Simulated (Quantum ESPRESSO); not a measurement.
## Wannier-interpolated electron–phonon scattering in ZrN (Fm-3m)

How strongly do phonons scatter the electrons of ZrN (Fm-3m), and how dense must the meshes be?

Calculated with Quantum ESPRESSO 7.5; DFT LDA, scalar-relativistic, plane waves, PseudoDojo 0.4.1 norm-conserving pseudopotentials.

### 1. The starting structure

It takes space group Fm-3m (No. 225, cubic). Conventional cell: a = 4.600 Å, b = 4.600 Å, c = 4.600 Å, α = 90.00°, β = 90.00°, γ = 90.00°. Nearest to Zr lie 6 N at 2.30 Å. Nearest to N lie 6 Zr at 2.30 Å. Farther neighbours and most contacts between anions are not listed.

### 2. Relaxation

The cell is relaxed under the functional used for all that follows.

relax.in

```
&control
   calculation = 'vc-relax'
   prefix = 'x'
   outdir = './tmp'
   pseudo_dir = './pseudo'
   tprnfor = .true.
   tstress = .true.
   etot_conv_thr = 1.0d-05
   forc_conv_thr = 4.0d-04
/
&system
   ibrav = 0
   nat = 2
   ntyp = 2
   ecutwfc = 84.0
   occupations = 'smearing'
   smearing = 'mv'
   degauss = 0.02
/
&electrons
   conv_thr = 1.0d-11
/
&ions
/
&cell
   press_conv_thr = 0.4
/
ATOMIC_SPECIES
 Zr     91.2240  Zr.upf
 N      14.0070  N.upf
CELL_PARAMETERS angstrom
     0.000000000    2.300000000    2.300000000
     2.300000000    0.000000000    2.300000000
     2.300000000    2.300000000    0.000000000
ATOMIC_POSITIONS crystal
 Zr     0.500000000   0.500000000   0.500000000
 N      0.000000000   0.000000000   0.000000000
K_POINTS automatic
 9 9 9 0 0 0
```

On the command line:

```sh
$ OMP_NUM_THREADS=1 mpirun -n 8 pw.x -nk 8 -in relax.in > relax.out
```

Then come: ground state; phonons on the coarse mesh; bands for the check; states on the coarse mesh; wannier functions and couplings; coupling and Tc: fine k 16×16×16, q 8×8×8, width 0.15 eV, window 0.61 eV; resistivity: fine k 20×20×20, q 10×10×10, adaptive width, window 0.32 eV; resistivity, input with a fault, fine q mesh 16×16×16, fine mesh 16×16×16; coupling and Tc: fine k 26×26×26, q 13×13×13, width 0.05 eV, window 0.3 eV. Settings of the main run: cutoff 1142.9 eV, cold occupations, smearing width 0.2721 eV, n Wannier 9, projections Zr: s;d, N: p, frozen window top 2.5 eV over the Fermi level, coarse k mesh 9×9×9, 3×3×3 q-mesh, 9×9×9 k-mesh, fine q mesh 10×10×10, fine mesh 20×20×20, delta width 0 eV; 0 is adaptive, window 0.32 eV, temperatures (150, 200, 273, 300, 400, 500) K.

**Question.** What will these runs give for the coupling constant λ, fine k 26×26×26, q 13×13×13, width 0.05 eV, window 0.3 eV; Tc at μ* = 0.13, Allen–Dynes; and resistivity at 300 K, 20×20×20?

On the finest meshes run, ZrN (Fm-3m) has λ = 0.73 and an unconverged phonon-limited resistivity of 9.27 μΩ cm at 300 K. The resistivity rests on one fine mesh, a coarse one, and its convergence is untested: it is no result for this metal. On the finest mesh the adaptive width still reaches 0.46 eV against a window of 0.32 eV; the window, which cuts off final states, was not widened.

| Quantity | Value |
| --- | --- |
| Wannier functions, band error | 9 functions; 7 meV r.m.s. |
| coupling constant λ, fine k 26×26×26, q 13×13×13, width 0.05 eV, window 0.3 eV | 0.734 |
| ħω_log | 35.6 meV |
| Tc at μ* = 0.13, Allen–Dynes | 13 K |
| resistivity at 300 K, 20×20×20 | 9.27 μΩ cm, unsound |

The Eliashberg Tc is interpolated in log T between temperatures a factor of two apart, and its μ* acts up to a cut-off of 0.3 eV, so it weighs less than the same number in Allen and Dynes's formula. The relaxed volume lies -4.7 % from the database entry, which shifts the phonons and with them λ and ρ. Over the sums on sound settings, λ spans 0.635 to 0.734, and the Allen–Dynes Tc 8.1 to 13 K. Between 150 and 500 K the resistivity rises by a factor of 3.05, against 3.33 for a straight line through the origin; phonon scattering should fall faster than that line on cooling, so the temperature dependence is not converged. The q mesh of ph.x (3×3×3), the k mesh and smearing of the ground state (9×9×9) and EPW's coarse k mesh (9×9×9) were not varied. Only scattering by harmonic phonons counts; impurities, grain boundaries and thermal expansion are left out, and μ* is typed.

Measured cost of this study's runs, whether or not they are used above (LDA, ZrN, 2 atoms, cutoff 1142.9 eV), all on 8 MPI ranks of Arm Neoverse N1, shared host:

| program | run | k-mesh | q-mesh | fine q-mesh | dense mesh | wall time |
| --- | --- | --- | --- | --- | --- | --- |
| Quantum ESPRESSO's pw.x | cell relaxation | 9×9×9 | – | – | – | 25 s |
| Quantum ESPRESSO's pw.x | SCF | 9×9×9 | – | – | – | 6.9 s |
| Quantum ESPRESSO's ph.x | phonons by linear response | 9×9×9 | 3×3×3 | – | – | 12 min |
| Quantum ESPRESSO's pw.x | bands at fixed density | – | – | – | – | 10 s |
| Quantum ESPRESSO's pw.x | states at fixed density | 9×9×9 | – | – | – | 3.1 min |
| Quantum ESPRESSO's epw.x | Wannier functions and couplings on the coarse meshes | 9×9×9 | 3×3×3 | – | – | 36 min |
| Quantum ESPRESSO's epw.x | Eliashberg function and coupling | 9×9×9 | 3×3×3 | 8×8×8 | 16×16×16 | 8.4 min |
| Quantum ESPRESSO's epw.x | resistivity from the Boltzmann equation | 9×9×9 | 3×3×3 | 10×10×10 | 20×20×20 | 14 min |
| Quantum ESPRESSO's epw.x | resistivity from the Boltzmann equation (altered settings) | 9×9×9 | 3×3×3 | 16×16×16 | 16×16×16 | 12 min |
| Quantum ESPRESSO's epw.x | Eliashberg function and coupling | 9×9×9 | 3×3×3 | 13×13×13 | 26×26×26 | 23 min |

Each time is that of one step. Some steps read the files of earlier runs, which need not all be listed here.

[The logs of pw.x and epw.x are selected lines.]

[Logs are printed without paths, hosts, clocks, repeated set-up lines and the standing remarks that a program may print on its own settings, such as how far it seeks lower states.]

[Hosts, paths, dates, database ids (printed as entryN), source tags and the programs' standing remarks are cut or masked in the printed files.]
